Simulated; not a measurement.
# F_i (8-fold void) in KF (Fm-3m), charge +1

One charge state (+1) of a self-interstitial in KF (Fm-3m), run in a cell of 54 host atoms with 1 F put in.

Method: plane-wave PAW DFT, PBEsol; relaxation and single points of a defect supercell at fixed charge in a uniform background.

## (1) The starting structure

The cell holds 55 atoms: 27 K and 28 F. Cell: a = 11.262 Å, b = 11.262 Å, c = 11.262 Å, α = 60.0°, β = 60.0°, γ = 60.0°. It derives from KF (space group Fm-3m). Nearest the centre at fractional (0.750, 0.750, 0.083): F55 at 0.00 Å, F54 at 2.30 Å, K49 at 2.30 Å, F32 at 2.30 Å, F44 at 2.30 Å, K13 at 2.30 Å, K37 at 2.30 Å, K51 at 2.30 Å. The cell carries charge +1.

Screening for the image-charge correction: ε∞ = 2.02, ε0 = 6.21, from a response run on this crystal (DFPT, PBEsol) at that run's own cell.

The cell's shortest repeat is 11.3 Å.

## (2) Relaxation, PBEsol

Each atom starts 0.05 Å or so off its site in a random direction: a symmetric start keeps its symmetry, and would miss off-centre moves and Jahn–Teller distortions. Forces are taken at one point at (¼, ¼, ¼). The cell holds 1 electron fewer than the neutral one, with a uniform background that keeps it neutral on the whole.

A first try with fixed occupations did not converge (80 cycles in all, 56 s). This run has a Fermi–Dirac width of 0.01 eV.

File qp1.relax_smeared/input.yaml:

```yaml
crystal:
  lattice:
    - [0.0, 7.9632402, 7.9632402]
    - [7.9632402, 0.0, 7.9632402]
    - [7.9632402, 7.9632402, 0.0]
  atoms:
    - { symbol: K, position: [0.0, 0.0, 0.0] }
    - { symbol: F, position: [0.16666667, 0.16666667, 0.16666667] }
    - { symbol: K, position: [0.0, 0.0, 0.33333333] }
    - { symbol: F, position: [0.16666667, 0.16666667, 0.5] }
    - { symbol: K, position: [0.0, 0.0, 0.66666667] }
    - { symbol: F, position: [0.16666667, 0.16666667, 0.83333333] }
    - { symbol: K, position: [0.0, 0.33333333, 0.0] }
    - { symbol: F, position: [0.16666667, 0.5, 0.16666667] }
    - { symbol: K, position: [0.0, 0.33333333, 0.33333333] }
    - { symbol: F, position: [0.16666667, 0.5, 0.5] }
    - { symbol: K, position: [0.0, 0.33333333, 0.66666667] }
    - { symbol: F, position: [0.16666667, 0.5, 0.83333333] }
    - { symbol: K, position: [0.0, 0.66666667, 0.0] }
    - { symbol: F, position: [0.16666667, 0.83333333, 0.16666667] }
    - { symbol: K, position: [0.0, 0.66666667, 0.33333333] }
    - { symbol: F, position: [0.16666667, 0.83333333, 0.5] }
    - { symbol: K, position: [0.0, 0.66666667, 0.66666667] }
    - { symbol: F, position: [0.16666667, 0.83333333, 0.83333333] }
    - { symbol: K, position: [0.33333333, 0.0, 0.0] }
    - { symbol: F, position: [0.5, 0.16666667, 0.16666667] }
    - { symbol: K, position: [0.33333333, 0.0, 0.33333333] }
    - { symbol: F, position: [0.5, 0.16666667, 0.5] }
    - { symbol: K, position: [0.33333333, 0.0, 0.66666667] }
    - { symbol: F, position: [0.5, 0.16666667, 0.83333333] }
    - { symbol: K, position: [0.33333333, 0.33333333, 0.0] }
    - { symbol: F, position: [0.5, 0.5, 0.16666667] }
    - { symbol: K, position: [0.33333333, 0.33333333, 0.33333333] }
    - { symbol: F, position: [0.5, 0.5, 0.5] }
    - { symbol: K, position: [0.33333333, 0.33333333, 0.66666667] }
    - { symbol: F, position: [0.5, 0.5, 0.83333333] }
    - { symbol: K, position: [0.33333333, 0.66666667, 0.0] }
    - { symbol: F, position: [0.5, 0.83333333, 0.16666667] }
    - { symbol: K, position: [0.33333333, 0.66666667, 0.33333333] }
    - { symbol: F, position: [0.5, 0.83333333, 0.5] }
    - { symbol: K, position: [0.33333333, 0.66666667, 0.66666667] }
    - { symbol: F, position: [0.5, 0.83333333, 0.83333333] }
    - { symbol: K, position: [0.66666667, 0.0, 0.0] }
    - { symbol: F, position: [0.83333333, 0.16666667, 0.16666667] }
    - { symbol: K, position: [0.66666667, 0.0, 0.33333333] }
    - { symbol: F, position: [0.83333333, 0.16666667, 0.5] }
    - { symbol: K, position: [0.66666667, 0.0, 0.66666667] }
    - { symbol: F, position: [0.83333333, 0.16666667, 0.83333333] }
    - { symbol: K, position: [0.66666667, 0.33333333, 0.0] }
    - { symbol: F, position: [0.83333333, 0.5, 0.16666667] }
    - { symbol: K, position: [0.66666667, 0.33333333, 0.33333333] }
    - { symbol: F, position: [0.83333333, 0.5, 0.5] }
    - { symbol: K, position: [0.66666667, 0.33333333, 0.66666667] }
    - { symbol: F, position: [0.83333333, 0.5, 0.83333333] }
    - { symbol: K, position: [0.66666667, 0.66666667, 0.0] }
    - { symbol: F, position: [0.83333333, 0.83333333, 0.16666667] }
    - { symbol: K, position: [0.66666667, 0.66666667, 0.33333333] }
    - { symbol: F, position: [0.83333333, 0.83333333, 0.5] }
    - { symbol: K, position: [0.66666667, 0.66666667, 0.66666667] }
    - { symbol: F, position: [0.83333333, 0.83333333, 0.83333333] }
    - { symbol: F, position: [0.75, 0.75, 0.083333] }
  host:
    repeats: [3, 3, 3]
    atoms:
      - { symbol: K, position: [0.0, 0.0, 0.0] }
      - { symbol: F, position: [0.5, 0.5, 0.5] }
total_charge: 1
basis:
  ecutwfc: 420
  xc_grid: 2
hamiltonian:
  xc: pbesol
  pseudopotentials: { kind: paw, paw: { folder: soft_1 }, xc_functional: pbe }
kpoints:
  mp_grid: { grid: [1, 1, 1], shift: [0.25, 0.25, 0.25] }
scf:
  occupations: { method: fermi_dirac, width: 0.01 }
  max_iter: 80
output:
  forces: true
  charged_corrections:
    epsilon: 2.02
    static_epsilon: 6.21
    defect_position: [0.75, 0.75, 0.083333]
relax:
  f_tol: 0.02
  max_steps: 80
  random_displacement: { amplitude: 0.05, seed: 1000 }
checkpoint:
  write: "../qp1.relax_smeared.run"
  compress: false
  write_wavefunctions: true
  write_every: 100000
```

The run is started by

```bash
dft run input.yaml --threads 4 --pin off --max-ram 7536MiB --backend cpu --events-out ev --progress --plain --runs-dir out
```

Numbers of over 12 decimals in the logs are rounded to 6 here.

Output:

```text
[... repeated set-up lines and file paths are left out, and long positions are rounded to six places ...]
Engine: dft, aarch64-unknown-linux-gnu
Pseudopotentials: kind: paw
Pseudopotential: K, paw, valence charge 9, recommended cutoff 420 eV (normal), soft_1/K.paw
Pseudopotential: F, paw, valence charge 7, recommended cutoff 420 eV (normal), soft_1/F.paw
Functional definition: PBEsol
  exchange = pbesol_x
  correlation = pbesol_c
Crystal: 55 atoms, lattice volume = 1009.949 Å³
Basis set: ecut = 420 eV, 19795 PW (Γ), exchange–correlation on 160×160×160 points (8 copies of the dense FFT grid, shifted against one another)
Bands: 274, of which v1, the nominal top of the filled ones, is band 219 counted from 1 (218 counted from 0)
Symmetry: 1 space group operations
k-points: 1
Non-local potential: K, projectors of the file, l = 0: 3, l = 1: 2, l = 2: 2
Non-local potential: F, projectors of the file, l = 0: 2, l = 1: 2, l = 2: 1
PAW form: soft (Blöchl's): semilocal exchange-correlation on the pseudo side does not see the compensation charge
PAW frozen core: K, regenerated for the run's functional, and the local potential with it (the file was generated under x = pbe(κ = 0.804, μ = 0.219515), c = pbe(β = 0.066725))
PAW frozen core: F, regenerated for the run's functional, and the local potential with it (the file was generated under x = pbe(κ = 0.804, μ = 0.219515), c = pbe(β = 0.066725))
PAW one-centre angular grid: K, 110 points (default); XC on 64 Gauss nodes
PAW one-centre angular grid: F, 110 points (default); XC on 64 Gauss nodes
Initial density: superposition of atomic densities (chi_scale 0.1, normalization cell, long waves kept (reshape's long-wave potential 0.40 eV rms))
Initial wavefunctions: pseudopotential atomic-orbital guess
Functional: x = pbesol(κ = 0.804, μ = 0.123457), c = pbesol(β = 0.046)
SCF iter   1: F=—  HF=-63509.618405 eV  |F-HF|=—  |Δ(HF+E_count)|=         —  Δρ=2.18e-1  dr2=4.78e2  ethr=3.10e-3  ⟨swp⟩=7.0  Hψ=1144  notcnv=0  defer=32
preconditioner: auto → Resta (q_TF=auto, 2.374 Å⁻¹)  ε∞=3.4  [insulator: Δε(μ)=0.127 eV  Ē_g=14.790 eV  σ=0.010 eV  W_gap=1.00  n_scr=258 (ndim 8)  ℏωp=22.9 eV  f_vac=0.000  D(μ)=0.70/eV (n_scr^D=0)  ε∞_Penn≈3.4]
SCF iter   2: F=—  HF=-63424.594634 eV  |F-HF|=—  |Δ(HF+E_count)|=    8.50e1  Δρ=6.41e-2  dr2=4.62e1  ethr=3.10e-3  ⟨swp⟩=4.0  Hψ=642  notcnv=0  defer=46
SCF iter   3: F=—  HF=-63416.796767 eV  |F-HF|=—  |Δ(HF+E_count)|=    7.80e0  Δρ=5.55e-2  dr2=2.94e1  ethr=3.10e-3  ⟨swp⟩=3.0  Hψ=608  notcnv=0  defer=46
SCF iter   4: F=—  HF=-63414.460530 eV  |F-HF|=—  |Δ(HF+E_count)|=    2.34e0  Δρ=3.84e-2  dr2=1.18e1  ethr=3.10e-3  ⟨swp⟩=2.0  Hψ=516  notcnv=0  defer=46
SCF iter   5: F=—  HF=-63414.099946 eV  |F-HF|=—  |Δ(HF+E_count)|=   3.61e-1  Δρ=4.45e-2  dr2=1.96e1  ethr=2.70e-3  ⟨swp⟩=2.0  Hψ=323  notcnv=0  defer=46
SCF iter   6: F=—  HF=-63414.066704 eV  |F-HF|=—  |Δ(HF+E_count)|=   3.32e-2  Δρ=2.79e-2  dr2=9.12e0  ethr=2.70e-3  ⟨swp⟩=3.0  Hψ=317  notcnv=0  defer=46
SCF iter   7: F=—  HF=-63414.380924 eV  |F-HF|=—  |Δ(HF+E_count)|=   3.14e-1  Δρ=3.63e-2  dr2=1.01e1  ethr=2.08e-3  ⟨swp⟩=2.0  Hψ=408  notcnv=0  defer=46
SCF iter   8: F=—  HF=-63413.666304 eV  |F-HF|=—  |Δ(HF+E_count)|=   7.15e-1  Δρ=2.66e-2  dr2=5.58e0  ethr=2.08e-3  ⟨swp⟩=2.0  Hψ=408  notcnv=0  defer=46
SCF iter   9: F=—  HF=-63413.617167 eV  |F-HF|=—  |Δ(HF+E_count)|=   4.91e-2  Δρ=1.78e-2  dr2=2.61e0  ethr=1.27e-3  ⟨swp⟩=1.0  Hψ=228  notcnv=0  defer=46
SCF iter  10: F=—  HF=-63413.537838 eV  |F-HF|=—  |Δ(HF+E_count)|=   7.93e-2  Δρ=1.78e-2  dr2=4.92e0  ethr=5.96e-4  ⟨swp⟩=2.0  Hψ=322  notcnv=0  defer=46
SCF iter  11: F=—  HF=-63413.914429 eV  |F-HF|=—  |Δ(HF+E_count)|=   3.77e-1  Δρ=3.19e-2  dr2=9.04e0  ethr=5.96e-4  ⟨swp⟩=4.0  Hψ=246  notcnv=0  defer=46
SCF iter  12: F=—  HF=-63413.648060 eV  |F-HF|=—  |Δ(HF+E_count)|=   2.66e-1  Δρ=2.78e-2  dr2=6.92e0  ethr=5.96e-4  ⟨swp⟩=2.0  Hψ=322  notcnv=0  defer=46
SCF iter  13: F=—  HF=-63413.598242 eV  |F-HF|=—  |Δ(HF+E_count)|=   4.98e-2  Δρ=2.31e-2  dr2=4.11e0  ethr=5.96e-4  ⟨swp⟩=1.0  Hψ=228  notcnv=0  defer=46
SCF iter  14: F=—  HF=-63413.494911 eV  |F-HF|=—  |Δ(HF+E_count)|=   1.03e-1  Δρ=1.56e-2  dr2=2.05e0  ethr=5.96e-4  ⟨swp⟩=1.0  Hψ=228  notcnv=0  defer=46
SCF iter  15: F=—  HF=-63413.489535 eV  |F-HF|=—  |Δ(HF+E_count)|=   5.38e-3  Δρ=1.09e-2  dr2=1.20e0  ethr=4.67e-4  ⟨swp⟩=2.0  Hψ=317  notcnv=0  defer=46
SCF iter  16: F=—  HF=-63413.470393 eV  |F-HF|=—  |Δ(HF+E_count)|=   1.91e-2  Δρ=1.01e-2  dr2=9.98e-1  ethr=2.74e-4  ⟨swp⟩=1.0  Hψ=228  notcnv=0  defer=46
SCF iter  17: F=—  HF=-63413.463533 eV  |F-HF|=—  |Δ(HF+E_count)|=   6.86e-3  Δρ=1.17e-2  dr2=1.28e0  ethr=2.28e-4  ⟨swp⟩=1.0  Hψ=228  notcnv=0  defer=46
SCF iter  18: F=—  HF=-63413.461382 eV  |F-HF|=—  |Δ(HF+E_count)|=   2.15e-3  Δρ=1.09e-2  dr2=1.64e0  ethr=2.28e-4  ⟨swp⟩=1.0  Hψ=228  notcnv=0  defer=46
SCF iter  19: F=—  HF=-63413.449332 eV  |F-HF|=—  |Δ(HF+E_count)|=   1.21e-2  Δρ=5.12e-3  dr2=2.18e-1  ethr=2.28e-4  ⟨swp⟩=1.0  Hψ=228  notcnv=0  defer=46
SCF iter  20: F=—  HF=-63413.446774 eV  |F-HF|=—  |Δ(HF+E_count)|=   2.56e-3  Δρ=2.50e-3  dr2=6.87e-2  ethr=4.99e-5  ⟨swp⟩=2.0  Hψ=317  notcnv=0  defer=46
SCF iter  21: F=—  HF=-63413.447614 eV  |F-HF|=—  |Δ(HF+E_count)|=   8.40e-4  Δρ=3.28e-3  dr2=1.32e-1  ethr=1.57e-5  ⟨swp⟩=6.0  Hψ=245  notcnv=0  defer=46
SCF iter  22: F=—  HF=-63413.446753 eV  |F-HF|=—  |Δ(HF+E_count)|=   8.61e-4  Δρ=2.54e-3  dr2=6.15e-2  ethr=1.57e-5  ⟨swp⟩=1.0  Hψ=228  notcnv=0  defer=46
SCF iter  23: F=—  HF=-63413.446448 eV  |F-HF|=—  |Δ(HF+E_count)|=   3.04e-4  Δρ=1.46e-3  dr2=2.90e-2  ethr=1.41e-5  ⟨swp⟩=1.0  Hψ=228  notcnv=0  defer=46
SCF iter  24: F=—  HF=-63413.446494 eV  |F-HF|=—  |Δ(HF+E_count)|=   4.56e-5  Δρ=1.59e-3  dr2=3.63e-2  ethr=6.61e-6  ⟨swp⟩=1.0  Hψ=228  notcnv=0  defer=46
SCF iter  25: F=—  HF=-63413.446024 eV  |F-HF|=—  |Δ(HF+E_count)|=   4.70e-4  Δρ=7.84e-4  dr2=8.53e-3  ethr=6.61e-6  ⟨swp⟩=1.0  Hψ=228  notcnv=0  defer=46
SCF iter  26: F=—  HF=-63413.447380 eV  |F-HF|=—  |Δ(HF+E_count)|=   1.36e-3  Δρ=4.45e-4  dr2=2.06e-3  ethr=1.95e-6  ⟨swp⟩=1.0  Hψ=274  notcnv=0  defer=46
SCF iter  27: F=—  HF=-63413.447367 eV  |F-HF|=—  |Δ(HF+E_count)|=   1.22e-5  Δρ=8.87e-4  dr2=9.10e-3  ethr=4.70e-7  ⟨swp⟩=1.0  Hψ=228  notcnv=0  defer=46  recentre
SCF iter  28: F=—  HF=-63413.447309 eV  |F-HF|=—  |Δ(HF+E_count)|=   5.87e-5  Δρ=3.97e-4  dr2=9.56e-4  ethr=4.70e-7  ⟨swp⟩=1.0  Hψ=228  notcnv=0  defer=46
SCF iter  29: F=—  HF=-63413.447275 eV  |F-HF|=—  |Δ(HF+E_count)|=   3.40e-5  Δρ=1.55e-4  dr2=2.83e-4  ethr=2.18e-7  ⟨swp⟩=1.0  Hψ=228  notcnv=0  defer=46
[...]
relax step   1: F+E_penalty+E_count = -63413.44725586 eV  Δ(F+E_penalty+E_count) = +0.000e0 eV  max|allowed force component| = 9.689e-1 eV/Å  Δτ_max = 0.0000 Å  (36 SCF iters, dr2 threshold 1.00e-5 eV, accepted)
[... the SCF cycles and remarks between the steps are left out from here to the last step ...]
relax step   2: F+E_penalty+E_count = -63414.00364062 eV  Δ(F+E_penalty+E_count) = -5.564e-1 eV  max|allowed force component| = 2.685e-1 eV/Å  Δτ_max = 0.1864 Å  (42 SCF iters, dr2 threshold 5.87e-5 eV, accepted)
relax step   3: F+E_penalty+E_count = -63414.19477249 eV  Δ(F+E_penalty+E_count) = -1.911e-1 eV  max|allowed force component| = 1.821e-1 eV/Å  Δτ_max = 0.2000 Å  (55 SCF iters, dr2 threshold 4.51e-6 eV, accepted)
relax step   4: F+E_penalty+E_count = -63414.26104061 eV  Δ(F+E_penalty+E_count) = -6.627e-2 eV  max|allowed force component| = 2.845e-1 eV/Å  Δτ_max = 0.1983 Å  (32 SCF iters, dr2 threshold 2.55e-6 eV, accepted)
relax step   5: F+E_penalty+E_count = -63414.33724080 eV  Δ(F+E_penalty+E_count) = -7.620e-2 eV  max|allowed force component| = 2.961e-1 eV/Å  Δτ_max = 0.2000 Å  (23 SCF iters, dr2 threshold 3.72e-5 eV, accepted)
relax step   6: F+E_penalty+E_count = -63414.42197970 eV  Δ(F+E_penalty+E_count) = -8.474e-2 eV  max|allowed force component| = 2.951e-1 eV/Å  Δτ_max = 0.2000 Å  (21 SCF iters, dr2 threshold 8.77e-5 eV, accepted)
relax step   7: F+E_penalty+E_count = -63414.52486422 eV  Δ(F+E_penalty+E_count) = -1.029e-1 eV  max|allowed force component| = 2.502e-1 eV/Å  Δτ_max = 0.1949 Å  (28 SCF iters, dr2 threshold 8.65e-5 eV, accepted)
relax step   8: F+E_penalty+E_count = -63414.64942612 eV  Δ(F+E_penalty+E_count) = -1.246e-1 eV  max|allowed force component| = 3.032e-1 eV/Å  Δτ_max = 0.1984 Å  (18 SCF iters, dr2 threshold 4.50e-5 eV, accepted)
relax step   9: F+E_penalty+E_count = -63414.74324512 eV  Δ(F+E_penalty+E_count) = -9.382e-2 eV  max|allowed force component| = 3.063e-1 eV/Å  Δτ_max = 0.1765 Å  (8 SCF iters, dr2 threshold 6.61e-5 eV, accepted)
relax step  10: F+E_penalty+E_count = -63414.71512961 eV  Δ(F+E_penalty+E_count) = +2.812e-2 eV  max|allowed force component| = 2.633e-1 eV/Å  Δτ_max = 0.1221 Å  (27 SCF iters, dr2 threshold 9.38e-5 eV, rejected (line search))
relax step  11: F+E_penalty+E_count = -63414.76257341 eV  Δ(F+E_penalty+E_count) = -1.933e-2 eV  max|allowed force component| = 2.806e-2 eV/Å  Δτ_max = 0.0531 Å  (10 SCF iters, accepted)
SCF iter   1: F=—  HF=-63414.764376 eV  |F-HF|=—  |Δ(HF+E_count)|=         —  Δρ=2.31e-3  dr2=2.06e-2  ethr=3.22e-5  ⟨swp⟩=5.0  Hψ=633  notcnv=0  defer=49
SCF iter   2: F=—  HF=-63414.765237 eV  |F-HF|=—  |Δ(HF+E_count)|=   8.60e-4  Δρ=2.29e-3  dr2=3.12e-2  ethr=4.71e-6  ⟨swp⟩=3.0  Hψ=515  notcnv=0  defer=49
SCF iter   3: F=—  HF=-63414.762178 eV  |F-HF|=—  |Δ(HF+E_count)|=   3.06e-3  Δρ=1.01e-3  dr2=3.82e-3  ethr=4.71e-6  ⟨swp⟩=2.0  Hψ=423  notcnv=0  defer=49
SCF iter   4: F=—  HF=-63414.761889 eV  |F-HF|=—  |Δ(HF+E_count)|=   2.89e-4  Δρ=3.51e-4  dr2=4.24e-4  ethr=8.72e-7  ⟨swp⟩=2.0  Hψ=418  notcnv=0  defer=49
SCF iter   5: F=—  HF=-63414.761821 eV  |F-HF|=—  |Δ(HF+E_count)|=   6.81e-5  Δρ=8.66e-5  dr2=2.31e-5  ethr=9.69e-8  ⟨swp⟩=2.0  Hψ=418  notcnv=0  defer=49
SCF iter   6: F=—  HF=-63414.763376 eV  |F-HF|=—  |Δ(HF+E_count)|=   1.56e-3  Δρ=1.92e-5  dr2=2.73e-6  ethr=5.26e-9  ⟨swp⟩=2.0  Hψ=342  notcnv=0  defer=49
SCF iter   7: F=—  HF=-63414.763376 eV  |F-HF|=—  |Δ(HF+E_count)|=   3.76e-8  Δρ=7.40e-6  dr2=5.18e-7  ethr=6.24e-10  ⟨swp⟩=2.0  Hψ=393  notcnv=0  defer=49
SCF iter   8: F=-63414.763377 eV  HF=-63414.763377 eV  |F-HF|=4.41e-9  |Δ(HF+E_count)|=   2.34e-7  Δρ=2.87e-6  dr2=6.11e-8  ethr=2.28e-11  ⟨swp⟩=4.0  Hψ=718  notcnv=0
SCF 12 converged in 8 iterations: F = -63414.763377 eV  dr2 = 6.11e-8
relax step  12: F+E_penalty+E_count = -63414.76337655 eV  Δ(F+E_penalty+E_count) = -8.031e-4 eV  max|allowed force component| = 6.754e-3 eV/Å  Δτ_max = 0.0163 Å  (8 SCF iters, accepted)
NSCF: frozen V_eff on 1 k-points
the band table was solved once a step of the walk had ended and its energy, with any forces and stress, was formed, with the checks that follow a solve (1082 applications of the Hamiltonian). They found nothing against the state; [...]
SCF converged after 8 iterations
Free energy (F): -63414.763377 eV
Harris-Foulkes:  -63414.763377 eV  (|F-HF|=4.41e-9)
Internal energy: -63414.763377 eV  (E = F + TS)
E sigma→0 (E₀):  -63414.763377 eV
Fermi energy:    1.846112 eV
--- Per-component energies (eV) ---
  E_band       = -3366.488469
  E_kinetic    = 12420.076823
  E_local      = -30514.954254  (includes V_loc(G=0)·N_el)
  E_nonlocal   = 2810.082146
  E_hartree    = 10973.678759
  E_xc         = -5758.327385
  E_vxc        = -7204.219041  (∫ρ·V_xc dr)
  E_paw        = -26109.798846  (= ΣΔE_a)
  E_vpaw       = -2824.858322  (= ΣTr[D̂ρ^β])
  E_aug_tail   = 0.019453  (compensation charges beyond the density's cutoff)
  E_ewald      = -27239.641369
  E_core_change = 4.101297  (= ΣΔE_core)
  E_smearing   = -0.000000  (= −TS)
  E_closure    = 0.000000  (closes the sum)
  E_deformation_potential = 13.143890  (in the stress; not in F)
  Σ components = -63414.763377   (vs F -63414.763377, Δ=0.00e0)
--- Forces (eV/Å), atoms counted from 1 ---
  atom   1  K      0.00073832     0.00066948     0.00022350
  atom   2  F      0.00084365    -0.00076835    -0.00021386
  [... 10 atoms left out ...]
  atom  13  K     -0.00122205     0.00084588     0.00000743
  [... 18 atoms left out ...]
  atom  32  F      0.00675490    -0.00642161    -0.00125096
  [... 4 atoms left out ...]
  atom  37  K      0.00029619    -0.00058875    -0.00109609
  [... 6 atoms left out ...]
  atom  44  F     -0.00504446     0.00491788    -0.00115865
  [... 3 atoms left out ...]
  atom  48  F     -0.00124281     0.00071258     0.00024147
  atom  49  K     -0.00005437    -0.00027708     0.00043096
  atom  50  F      0.00048171     0.00066065     0.00056165
  atom  51  K      0.00069274     0.00019662     0.00027343
  [... 2 atoms left out ...]
  atom  54  F     -0.00065149    -0.00035080     0.00051089
  atom  55  F      0.00019614    -0.00182833     0.00020533
  max |Σ_I F_I| component: 1.08e-4 eV/Å
--- Charged-cell corrections in eV (Makov–Payne, q = +1.000 e, ε = 6.210) ---
  F (periodic)     = -63414.763377  (uncorrected; the corrections below are reported, never added to it)
  E_corr1          = +0.333762  (monopole, q²α_M/2εL)
  F Makov-Payne    = -63414.429615  (F + E_corr1; no measured alignment; for a localised charge, not one spread in a band: unchecked)
  no potential alignment in this run, which stands beside a crystal: run the host's input off dft write-host-input, and read the two finished runs by dft place-levels (neither reads a slab, a wire or a sheet, whose cell leaves a vacuum)
--- Band table (eV) ---
  k-point 0: bands = ["-24.4467", "-24.4037", "-24.3362", "-24.3194", [... 266 left out ...] "12.1420", "12.2183", "12.2215", "12.3548"]
--- Relaxed structure (12 steps of the walk, 11 accepted, 0 SCFs on fresh bases) ---
  F+E_penalty+E_count = -63414.76337655 eV   max|allowed force component| = 6.754e-3 eV/Å
  atoms:
    - { symbol: K, position: [0.000618, 0.000704, 0.003234] }
    - { symbol: F, position: [0.168444, 0.168267, 0.165555] }
    [... 10 atoms left out ...]
    - { symbol: K, position: [-3.799646513347188e-5, 0.678348, -0.005231] }
    [... 18 atoms left out ...]
    - { symbol: F, position: [0.516526, 0.820266, 0.165506] }
    [... 4 atoms left out ...]
    - { symbol: K, position: [0.678260, 0.000128, -0.005262] }
    [... 6 atoms left out ...]
    - { symbol: F, position: [0.822292, 0.514492, 0.165560] }
    [... 3 atoms left out ...]
    - { symbol: F, position: [0.844553, 0.492148, 0.824077] }
    - { symbol: K, position: [0.668172, 0.668502, -0.048771] }
    - { symbol: F, position: [0.832119, 0.832257, 0.174453] }
    - { symbol: K, position: [0.668167, 0.668500, 0.379947] }
    [... 2 atoms left out ...]
    - { symbol: F, position: [0.832119, 0.832254, 0.829015] }
    - { symbol: F, position: [0.669483, 0.667302, 0.165542] }
```

The job ended after 5.2 min (4 threads of Arm Neoverse V1, shared host; peak memory 1.8 GiB).

Step by step:

```tsv
step	energy less that of the first step (eV)	largest force component (eV/Å)
1	0.0000	0.9689
2	-0.5564	0.2685
3	-0.7475	0.1821
4	-0.8138	0.2845
5	-0.8900	0.2961
6	-0.9747	0.2951
7	-1.0776	0.2502
8	-1.2022	0.3032
9	-1.2960	0.3063
10	-1.2679	0.2633
11	-1.3153	0.0281
12	-1.3161	0.0068
```

Relaxation step 10 was tried and not accepted.

The atoms that moved most (Å, from the sites as typed, ahead of the random displacement, the mean shift of all atoms taken out):

```tsv
atom	dx	dy	dz	length
F55	-0.009	0.009	-1.302	1.303
K51	0.381	0.378	0.024	0.538
K49	-0.378	-0.381	0.024	0.538
F32	-0.118	0.118	0.025	0.168
F44	0.102	-0.101	0.025	0.146
F34	0.143	-0.013	0.024	0.145
F36	0.013	-0.143	0.024	0.145
F48	-0.141	0.011	0.024	0.143
```

The largest force component ends at 0.0068 eV/Å, within the tolerance of 0.02 eV/Å. The energy fell by 1.32 eV, counted from the randomly displaced start.

Neighbours of F55 at the end:

```tsv
atom	distance (Å)
F44	1.721
F32	1.723
K51	2.414
K49	2.414
F50	3.254
F54	3.254
F28	3.255
F26	3.255
K13	3.261
K45	3.262
K37	3.276
K33	3.276
```

Among the atoms that came to bonding distance: F32–F55 1.72 Å (from 2.30); F44–F55 1.72 Å (from 2.30).

(Part 1 of 2 ends here.)

[Logs are printed without paths, hosts, clocks, repeated set-up lines and the standing remarks that a program may print on its own settings, such as how far it seeks lower states.]

[Hosts, paths, dates, database ids (printed as entryN), source tags and the programs' standing remarks are cut or masked in the printed files.]

[A defect's name tells the site on which it was built; relaxed atoms can leave that site.]

[For some hosts the program warned that the k-mesh of the response run may be too coarse for force constants and the static dielectric constant; such warnings are not shown here.]
